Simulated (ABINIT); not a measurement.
# Ag (Silver): electron-phonon coupling, part 2 of 5

How strong is the electron-phonon coupling in Ag (Silver)?

ABINIT 10.8.3; DFT LDA, scalar-relativistic, plane waves, PseudoDojo norm-conserving pseudopotentials.

So far. Step 3 (Relaxing the cell and atoms): The volume changes by -6.0 % in this run and stands -6.0 % from the first cell. Step 4 (Self-consistent run for the response): The cell stands at -0.74 GPa: the relaxation ran with a smoothed and higher cutoff, and the difference is a stress of the finite basis. The relaxed cell has a = 4.002 Å (conventional setting).

**5. Zone-centre response**

At q = 0 one unit cell holds all displacements. The response is solved for single atoms along the cell's directions, and symmetry skips those that follow from others. The crystal is treated as a metal, which screens a static field, so no field response is asked.

dfpt_gamma.abi

```

# common to the responses
getwfk_filepath "gso_WFK"
kptopt 2
nqpt 1
qpt 0.0 0.0 0.0
asr 0
chneut 0

# displacements
rfphon 1
rfatpol 1 1
rfdir 1 1 1
tolvrs 1.0d-10
prtwf 0
prtpot 1

# basis, mesh and filling
ecut 39.0
ngkpt 12 12 12
nshiftk 1
shiftk 0.0 0.0 0.0
istwfk *1
occopt 7
tsmear 0.01
nband 16
nstep 100
diemac 1000000.0
prtebands 0
prtgsr 0

# cell and atoms
acell 5.34797542 5.34797542 5.34797542
rprim 
    0.0 0.7071067812 0.7071067812
    0.7071067812 0.0 0.7071067812
    0.7071067812 0.7071067812 0.0
ntypat 1
znucl 47
natom 1
typat 1
xred 
    0.0 0.0 0.0
pp_dirpath "./pseudo"
pseudos "Ag.upf"
```

Started as:

```sh
$ OMP_NUM_THREADS=1 mpirun -n 16 abinit dfpt_gamma.abi > dfpt_gamma.log
```

Numbers of over 12 decimals in the logs are rounded to 6 here.

dfpt_gamma.abo, the main output file:

```text
[banners, grids, parts of the stress and lines that vanish by symmetry left out]
- input  file    -> dfpt_gamma.abi
- output file    -> dfpt_gamma.abo
- root for input  files -> dfpt_gammai
- root for output files -> dfpt_gammao

 Symmetries : space group Fm -3 m (#225); Bravais cF (face-center cubic)
================================================================================
 Values of the parameters that define the memory need of the present run (RF).
     intxc =       0      iscf =       7    lmnmax =       6     lnmax =       6
     mgfft =      32  mpssoang =       3    mqgrid =    3001     natom =       1
  nloc_mem =       1    nspden =       1   nspinor =       1    nsppol =       1
      nsym =      48    n1xccc =    2501    ntypat =       1    occopt =       7
   xclevel =       1
-    mband =          16        mffmem =           1         mkmem =          55
-   mkqmem =          55        mk1mem =          55           mpw =        1283
      nfft =       32768          nkpt =         868
- my_mband =          16
================================================================================
================================================================================

--------------------------------------------------------------------------------
------------- Echo of variables that govern the present computation ------------
--------------------------------------------------------------------------------
-
- outvars: echo of selected default values
-   iomode0 =  0 , fftalg0 =312 , wfoptalg0 =  0
-
- outvars: echo of global parameters not present in the input file
-  max_nthreads =    1
-
 -outvars: echo values of preprocessed input variables --------
            acell      5.3479754200E+00  5.3479754200E+00  5.3479754200E+00 Bohr
              amu      1.07868200E+02
              asr           0
           chneut           0
             ecut      3.90000000E+01 Hartree
-          fftalg         312
           istwfk        1    0    0    0    0    0    1    0    0    0
                         0    0    0    0    0    0    0    0    0    0
                         0    0    0    0    0    0    0    0    0    0
                         0    0    0    0    0    0    0    0    0    0
                         0    0    0    0    0    0    0    0    0    0
                       outvar_i_n : Printing only first  50 k-points.
              ixc       -1012
              kpt      0.00000000E+00  0.00000000E+00  0.00000000E+00
                       8.33333333E-02  0.00000000E+00  0.00000000E+00
                       1.66666667E-01  0.00000000E+00  0.00000000E+00
                       2.50000000E-01  0.00000000E+00  0.00000000E+00
                       [...]
                       outvar_i_n : Printing only first  50 k-points.
           kptopt           2
         kptrlatt       12    0    0      0   12    0      0    0   12
          kptrlen      6.41757050E+01
P           mkmem          55
P          mkqmem          55
P          mk1mem          55
            natom           1
            nband          16
           nbdbuf           2
            ngfft          32      32      32
             nkpt         868
             nqpt           1
            nstep         100
             nsym          48
           ntypat           1
              occ      2.000000  2.000000  2.000000  2.000000  2.000000  2.000000
                       2.000000  2.000000  2.000000  1.000000  0.000000  0.000000
                       0.000000  0.000000  0.000000  0.000000
                       2.000000  2.000000  2.000000  2.000000  2.000000  2.000000
                       [...]
                       prtocc : prtvol=0, do not print more k-points.
           occopt           7
        optdriver           1
        prtebands           0
           prtgsr           0
           prtpot           1
            prtwf           0
           rfphon           1
            rprim      0.0000000000E+00  7.0710678120E-01  7.0710678120E-01
                       7.0710678120E-01  0.0000000000E+00  7.0710678120E-01
                       7.0710678120E-01  7.0710678120E-01  0.0000000000E+00
          spgroup         225
           symrel      1  0  0   0  1  0   0  0  1      -1  0  0   0 -1  0   0  0 -1
                       0 -1  1   0 -1  0   1 -1  0       0  1 -1   0  1  0  -1  1  0
                      -1  0  0  -1  0  1  -1  1  0       1  0  0   1  0 -1   1 -1  0
                       0  1 -1   1  0 -1   0  0 -1       0 -1  1  -1  0  1   0  0  1
                       [...]
           tolvrs      1.00000000E-10
            typat      1
              wtk        0.00058    0.00116    0.00116    0.00116    0.00116    0.00116
                         0.00058    0.00116    0.00116    0.00116    0.00116    0.00116
                         0.00116    0.00116    0.00116    0.00116    0.00116    0.00116
                         0.00116    0.00116    0.00116    0.00116    0.00116    0.00116
                       [...]
                       outvars : Printing only first  50 k-points.
            znucl       47.00000

================================================================================

 chkinp: Checking input parameters for consistency.

================================================================================
== DATASET  1 ==================================================================
-   mpi_nproc: 16, omp_nthreads: 1 (-1 if OMP is not activated)

--- !DatasetInfo
iteration_state: {dtset: 1, }
dimensions: {natom: 1, nkpt: 868, mband: 16, nsppol: 1, nspinor: 1, nspden: 1, mpw: 1283, }
cutoff_energies: {ecut:  39.0, pawecutdg:  -1.0, }
electrons: {nelect:   1.90000000E+01, charge:   0.00000000E+00, occopt:   7.00000000E+00, tsmear:   1.00000000E-02, }
meta: {optdriver: 1, rfphon: 1, }
...

 mkfilename: getwfk from: gso_WFK

 Real(R)+Recip(G) space primitive vectors, cartesian coordinates (Bohr,Bohr^-1):
 R(1)=  0.0000000  3.7815897  3.7815897  G(1)= -0.1322195  0.1322195  0.1322195
 R(2)=  3.7815897  0.0000000  3.7815897  G(2)=  0.1322195 -0.1322195  0.1322195
 R(3)=  3.7815897  3.7815897  0.0000000  G(3)=  0.1322195  0.1322195 -0.1322195
 Unit cell volume ucvol=  1.0815665E+02 bohr^3
 Angles (23,13,12)=  6.00000000E+01  6.00000000E+01  6.00000000E+01 degrees
 setup1 : take into account q-point for computing boxcut.

 getcut: wavevector=  0.0000  0.0000  0.0000  ngfft=  32  32  32
         ecut(hartree)=     39.000   => boxcut(ratio)=   2.12845

--- Pseudopotential description ------------------------------------------------
- pspini: atom type   1  psp file is ./pseudo/Ag.upf

   5.27278831E+02                                ecore*ucvol(ha*bohr**3)
--------------------------------------------------------------------------------

 ==>  initialize data related to q vector <==

 The list of irreducible perturbations for this q vector is:
    1)    idir= 1    ipert=   1

================================================================================

 The perturbation idir=   2  ipert=   1 is
 symmetric of a previously calculated perturbation.
 So, its SCF calculation is not needed.

 The perturbation idir=   3  ipert=   1 is
 symmetric of a previously calculated perturbation.
 So, its SCF calculation is not needed.

--------------------------------------------------------------------------------
 Perturbation wavevector (in red.coord.)   0.000000  0.000000  0.000000
 Perturbation : displacement of atom   1   along direction   1
 Found     4 symmetries that leave the perturbation invariant.
 symkpt : the number of k-points, thanks to the symmetries,
 is reduced to   280 .

--------------------------------------------------------------------------------

--------------------------------------------------------------------------------

 dfpt_looppert : total number of electrons, from k and k+q
  fully or partially occupied states are    1.900000E+01 and    1.900000E+01.
 Initialisation of the first-order wave-functions :
  ireadwf=   0

--- !BeginCycle
iteration_state: {dtset: 1, }
solver: {iscf: 7, nstep: 100, nline: 4, wfoptalg: 0, }
tolerances: {tolvrs: 1.00E-10, }
...

     iter   2DEtotal(Ha)        deltaE(Ha) residm    vres2
-ETOT  1  0.834915     -6.024E+03 2.906E+01 6.076E+02
 ETOT  2  8.96969834968786E-03 -8.259E-01 2.362E-02 2.811E+01
 ETOT  3 -1.14228453992382E-03 -1.011E-02 4.745E-05 6.039E-02
 ETOT  4 -1.18006214131583E-03 -3.778E-05 4.652E-07 6.215E-03
 ETOT  5 -1.18443768667476E-03 -4.376E-06 1.276E-08 1.328E-04
 ETOT  6 -1.18446218482404E-03 -2.450E-08 5.551E-10 5.262E-05
 ETOT  7 -1.18448784348857E-03 -2.566E-08 1.615E-11 1.174E-07
 ETOT  8 -1.18448799446469E-03 -1.510E-10 5.414E-13 2.542E-10
 ETOT  9 -1.18448803993942E-03 -4.547E-11 7.021E-15 3.700E-12

 At SCF step    9       vres2   =  3.70E-12 < tolvrs=  1.00E-10 =>converged.
================================================================================

 ----iterations are completed or convergence reached----

 Mean square residual over all n,k,spin=   41.684E-18; max=  70.209E-16

 Thirteen components of 2nd-order total energy (hartree) are
 1,2,3: 0th-order hamiltonian combined with 1st-order wavefunctions
     kin0=   6.47739810E+03 eigvalue=   1.06359021E+02  local=  -3.45007118E+03
 4,5,6: 1st-order hamiltonian combined with 1st and 0th-order wfs
 loc psp =  -6.55004604E+03  Hartree=   1.86843097E+03     xc=  -2.81278974E+02
 note that "loc psp" includes a xc core correction that could be resolved
 7,8,9: eventually, occupation + non-local contributions
    edocc=   2.55633140E+02     enl0=   1.04819587E+03   enl1=  -5.49928785E+03
 1-9 gives the relaxation energy (to be shifted if some occ is /=2.0)
   erelax=  -6.02466695E+03
 10,11,12 Non-relaxation  contributions : frozen-wavefunctions and Ewald
 fr.local=   3.32939982E+03 fr.nonlo=   2.74964313E+03  Ewald=   0.00000000E+00
 13,14 Frozen wf xc core corrections (1) and (2)
 frxc 1  =  -5.69105945E+02  frxc 2 =   5.14728756E+02
 Resulting in :
 2DEtotal=   -0.1184488040E-02 Ha. Also 2DEtotal=   -0.322315615585E-01 eV
    (2DErelax=   -6.0246669469E+03 Ha. 2DEnonrelax=    6.0246657624E+03 Ha)
    (  non-var. 2DEtotal :   -1.1862101172E-03 Ha)

================================================================================

 ---- first-order wavefunction calculations are completed ----

 ==> Compute Derivative Database <==

  2nd-order matrix (non-cartesian coordinates, masses not included,
   asr not included )
     j1       j2             matrix element
  dir pert dir pert     real part     imaginary part

   1    1   1    1        -0.0011862146         0.0000000000
   1    1   2    1        -0.0005931073         0.0000000000
   1    1   3    1        -0.0005931073         0.0000000000
   1    1   2    3         0.0000000000         0.0000000000
   1    1   3    3         0.0000000000         0.0000000000

   2    1   1    1        -0.0005931073         0.0000000000
   2    1   2    1        -0.0011862146         0.0000000000
   2    1   3    1        -0.0005931073         0.0000000000
   2    1   1    3         0.0000000000         0.0000000000
   2    1   3    3         0.0000000000         0.0000000000

   3    1   1    1        -0.0005931073         0.0000000000
   3    1   2    1        -0.0005931073         0.0000000000
   3    1   3    1        -0.0011862146         0.0000000000
   3    1   1    3         0.0000000000         0.0000000000
   3    1   2    3         0.0000000000         0.0000000000

   1    3   2    1         0.0000000000         0.0000000000
   1    3   3    1         0.0000000000         0.0000000000

   2    3   1    1         0.0000000000         0.0000000000
   2    3   3    1         0.0000000000         0.0000000000

   3    3   1    1         0.0000000000         0.0000000000
   3    3   2    1         0.0000000000         0.0000000000

  Dynamical matrix, in cartesian coordinates,
   if specified in the inputs, asr has been imposed
     j1       j2             matrix element
  dir pert dir pert     real part    imaginary part

   1    1   1    1        -0.0000414748         0.0000000000
   1    1   2    1        -0.0000000000         0.0000000000
   1    1   3    1        -0.0000000000         0.0000000000

   2    1   1    1        -0.0000000000         0.0000000000
   2    1   2    1        -0.0000414748         0.0000000000
   2    1   3    1         0.0000000000         0.0000000000

   3    1   1    1        -0.0000000000         0.0000000000
   3    1   2    1         0.0000000000         0.0000000000
   3    1   3    1        -0.0000414748         0.0000000000

  Phonon wavevector (reduced coordinates) :  0.00000  0.00000  0.00000
 Phonon energies in Hartree :
  -1.452330E-05 -1.452330E-05 -1.452330E-05
 Phonon frequencies in cm-1    :
- -3.187497E+00 -3.187497E+00 -3.187497E+00

== END DATASET(S) ==============================================================
================================================================================

 -outvars: echo values of variables after computation
            acell      5.3479754200E+00  5.3479754200E+00  5.3479754200E+00 Bohr
           etotal     -1.1844880399E-03
            fcart      0.0000000000E+00  0.0000000000E+00  0.0000000000E+00
           strten      0.0000000000E+00  0.0000000000E+00  0.0000000000E+00
================================================================================
```

Wall time 7.7 s (16 MPI ranks of Arm Neoverse V2, shared host); 2 min of CPU time.

With one atom there are acoustic modes alone, which should vanish; they come out at 3.19 cm⁻¹ in size, the error that the sum rule removes later.

**6. Linear response on the mesh**

Linear response treats each wavevector of the 4×4×4 mesh in the unit cell; the first-order potentials are kept for the electron-phonon matrix elements.

dfpt_q.abi

```
ndtset 7

# wavevectors
qpt1 0.25 0.0 0.0
qpt2 0.5 0.0 0.0
qpt3 0.25 0.25 0.0
qpt4 0.5 0.25 0.0
qpt5 -0.25 0.25 0.0
qpt6 0.5 0.5 0.0
qpt7 -0.25 0.5 0.25

# displacements
getwfk_filepath "gso_WFK"
getwfq_filepath "gso_WFK"
kptopt 3
nqpt 1
rfphon 1
rfatpol 1 1
rfdir 1 1 1
tolvrs 1.0d-10
prtwf 0
prtpot 1

# basis, mesh and filling
ecut 39.0
ngkpt 12 12 12
nshiftk 1
shiftk 0.0 0.0 0.0
istwfk *1
occopt 7
tsmear 0.01
nband 16
nstep 100
diemac 1000000.0
prtebands 0
prtgsr 0

# cell and atoms
acell 5.34797542 5.34797542 5.34797542
rprim 
    0.0 0.7071067812 0.7071067812
    0.7071067812 0.0 0.7071067812
    0.7071067812 0.7071067812 0.0
ntypat 1
znucl 47
natom 1
typat 1
xred 
    0.0 0.0 0.0
pp_dirpath "./pseudo"
pseudos "Ag.upf"
```

Started as:

```sh
$ OMP_NUM_THREADS=1 mpirun -n 16 abinit dfpt_q.abi > dfpt_q.log
```

dfpt_q.abo, the main output file:

```text
[banners, grids, parts of the stress and lines that vanish by symmetry left out]
- input  file    -> dfpt_q.abi
- output file    -> dfpt_q.abo
- root for input  files -> dfpt_qi
[...]
DATASET    1 : space group Fm -3 m (#225); Bravais cF (face-center cubic)
[...]
nfft =       32768          nkpt =        1728
[...]
DATASET    2 : space group Fm -3 m (#225); Bravais cF (face-center cubic)
[...]
nfft =       32768          nkpt =        1728
[...]
DATASET    3 : space group Fm -3 m (#225); Bravais cF (face-center cubic)
[...]
nfft =       32768          nkpt =        1728
[...]
DATASET    4 : space group Fm -3 m (#225); Bravais cF (face-center cubic)
[...]
nfft =       32768          nkpt =        1728
[...]
DATASET    5 : space group Fm -3 m (#225); Bravais cF (face-center cubic)
[...]
nfft =       32768          nkpt =        1728
[...]
DATASET    6 : space group Fm -3 m (#225); Bravais cF (face-center cubic)
[...]
nfft =       32768          nkpt =        1728
[...]
DATASET    7 : space group Fm -3 m (#225); Bravais cF (face-center cubic)
[...]
nfft =       32768          nkpt =        1728
[...]
== DATASET  1 ==================================================================
[...]
cutoff_energies: {ecut:  39.0, pawecutdg:  -1.0, }
[...]
Perturbation : displacement of atom   1   along direction   1
[...]
-ETOT  1   2.322550     -6.795E+03 2.757E+01 5.899E+02
 ETOT  2   1.629655     -6.929E-01 1.599E-02 1.388E+03
 ETOT  3   1.580378     -4.928E-02 1.749E-04 2.909E+01
 ETOT  4   1.578682     -1.696E-03 4.387E-06 3.249E+01
 ETOT  5   1.576641     -2.041E-03 8.445E-07 8.465E-03
[...]
At SCF step   12       vres2   =  2.10E-12 < tolvrs=  1.00E-10 =>converged.
[...]
Perturbation : displacement of atom   1   along direction   2
[...]
-ETOT  1   1.207909     -6.051E+03 2.916E+01 6.231E+02
[...]
At SCF step    9       vres2   =  3.52E-11 < tolvrs=  1.00E-10 =>converged.
[...]
Phonon wavevector (reduced coordinates) :  0.25000  0.00000  0.00000
 Phonon energies in Hartree :
[...]
Phonon frequencies in cm-1    :
-  5.603574E+01  5.603574E+01  1.367074E+02
[...]
== DATASET  2 ==================================================================
[...]
cutoff_energies: {ecut:  39.0, pawecutdg:  -1.0, }
[...]
Perturbation : displacement of atom   1   along direction   1
[...]
-ETOT  1   3.769592     -6.766E+03 1.190E+01 2.196E+02
[...]
At SCF step   10       vres2   =  3.48E-11 < tolvrs=  1.00E-10 =>converged.
[...]
Perturbation : displacement of atom   1   along direction   2
[...]
-ETOT  1   1.629043     -6.078E+03 2.912E+01 6.123E+02
[...]
At SCF step    8       vres2   =  3.03E-11 < tolvrs=  1.00E-10 =>converged.
[...]
Phonon wavevector (reduced coordinates) :  0.50000  0.00000  0.00000
 Phonon energies in Hartree :
[...]
Phonon frequencies in cm-1    :
-  8.241600E+01  8.241600E+01  1.904360E+02
[...]
== DATASET  3 ==================================================================
[...]
cutoff_energies: {ecut:  39.0, pawecutdg:  -1.0, }
[...]
Perturbation : displacement of atom   1   along direction   1
[...]
-ETOT  1   2.391504     -6.575E+03 2.815E+01 2.230E+03
[...]
Phonon wavevector (reduced coordinates) :  0.25000  0.25000  0.00000
 Phonon energies in Hartree :
[...]
Phonon frequencies in cm-1    :
-  8.599165E+01  8.599165E+01  1.386141E+02
[...]
== DATASET  4 ==================================================================
[...]
cutoff_energies: {ecut:  39.0, pawecutdg:  -1.0, }
[...]
Perturbation : displacement of atom   1   along direction   1
[...]
-ETOT  1   3.636519     -6.659E+03 1.190E+01 2.100E+02
[...]
Perturbation : displacement of atom   1   along direction   2
[...]
-ETOT  1   2.527852     -6.306E+03 1.188E+01 4.096E+02
[...]
Perturbation : displacement of atom   1   along direction   3
[...]
-ETOT  1   2.049120     -6.146E+03 2.902E+01 6.373E+02
[...]
Phonon wavevector (reduced coordinates) :  0.50000  0.25000  0.00000
 Phonon energies in Hartree :
[...]
Phonon frequencies in cm-1    :
-  1.022017E+02  1.218464E+02  1.739713E+02
[...]
== DATASET  5 ==================================================================
[...]
cutoff_energies: {ecut:  39.0, pawecutdg:  -1.0, }
[...]
Perturbation : displacement of atom   1   along direction   1
[...]
-ETOT  1   2.595668     -6.390E+03 2.787E+01 3.837E+02
[...]
Perturbation : displacement of atom   1   along direction   3
[...]
-ETOT  1   1.598439     -6.080E+03 2.886E+01 6.148E+02
[...]
Phonon wavevector (reduced coordinates) : -0.25000  0.25000  0.00000
 Phonon energies in Hartree :
[...]
Phonon frequencies in cm-1    :
-  8.077997E+01  1.241428E+02  1.629103E+02
[...]
== DATASET  6 ==================================================================
[...]
cutoff_energies: {ecut:  39.0, pawecutdg:  -1.0, }
[...]
Perturbation : displacement of atom   1   along direction   1
[...]
-ETOT  1   3.615559     -6.524E+03 1.189E+01 2.965E+02
[...]
Phonon wavevector (reduced coordinates) :  0.50000  0.50000  0.00000
 Phonon energies in Hartree :
[...]
Phonon frequencies in cm-1    :
-  1.223801E+02  1.223801E+02  1.866549E+02
[...]
== DATASET  7 ==================================================================
[...]
cutoff_energies: {ecut:  39.0, pawecutdg:  -1.0, }
[...]
Perturbation : displacement of atom   1   along direction   1
[...]
-ETOT  1   2.936788     -6.384E+03 2.803E+01 2.714E+02
[...]
At SCF step   11       vres2   =  3.16E-11 < tolvrs=  1.00E-10 =>converged.
[...]
Perturbation : displacement of atom   1   along direction   2
[...]
-ETOT  1   3.468115     -6.496E+03 1.189E+01 1.477E+02
[...]
ETOT  8   2.805824     -1.349E-09 4.064E-12 1.832E-08
 ETOT  9   2.805824     -6.276E-11 3.359E-14 2.177E-11
 At SCF step    9       vres2   =  2.18E-11 < tolvrs=  1.00E-10 =>converged.
[...]
Phonon wavevector (reduced coordinates) : -0.25000  0.50000  0.25000
 Phonon energies in Hartree :
[...]
Phonon frequencies in cm-1    :
-  1.193746E+02  1.550217E+02  1.550217E+02
[...]
fcart7     0.0000000000E+00  0.0000000000E+00  0.0000000000E+00
       
================================================================================
```

Wall time 8 min (16 MPI ranks); 2.1 h of CPU time.

This step gave:

| Property | Result |
| --- | --- |
| lowest mode on the q mesh (acoustic ones at the zone centre apart) | 56.04 cm⁻¹ |

Frequencies (cm⁻¹) before the sum rule at the irreducible wavevectors but Γ, which is solved apart; negative means imaginary. Frequencies by wavevector:

```csv
q (fractions),star,mode 1,mode 2,mode 3
0.25 0 0,8,56.04,56.04,136.7
0.5 0 0,4,82.42,82.42,190.4
0.25 0.25 0,6,85.99,85.99,138.6
0.5 0.25 0,24,102.2,121.8,174
-0.25 0.25 0,12,80.78,124.1,162.9
0.5 0.5 0,3,122.4,122.4,186.7
-0.25 0.5 0.25,6,119.4,155,155
```

[end of part 2 of 5]

[Host names and launcher messages were left out of these logs when they were recorded.]

[Logs are printed without paths, hosts, clocks, repeated set-up lines and the standing remarks that a program may print on its own settings, such as how far it seeks lower states.]

[Hosts, paths, dates, database ids (printed as entryN), source tags and the programs' standing remarks are cut or masked in the printed files.]
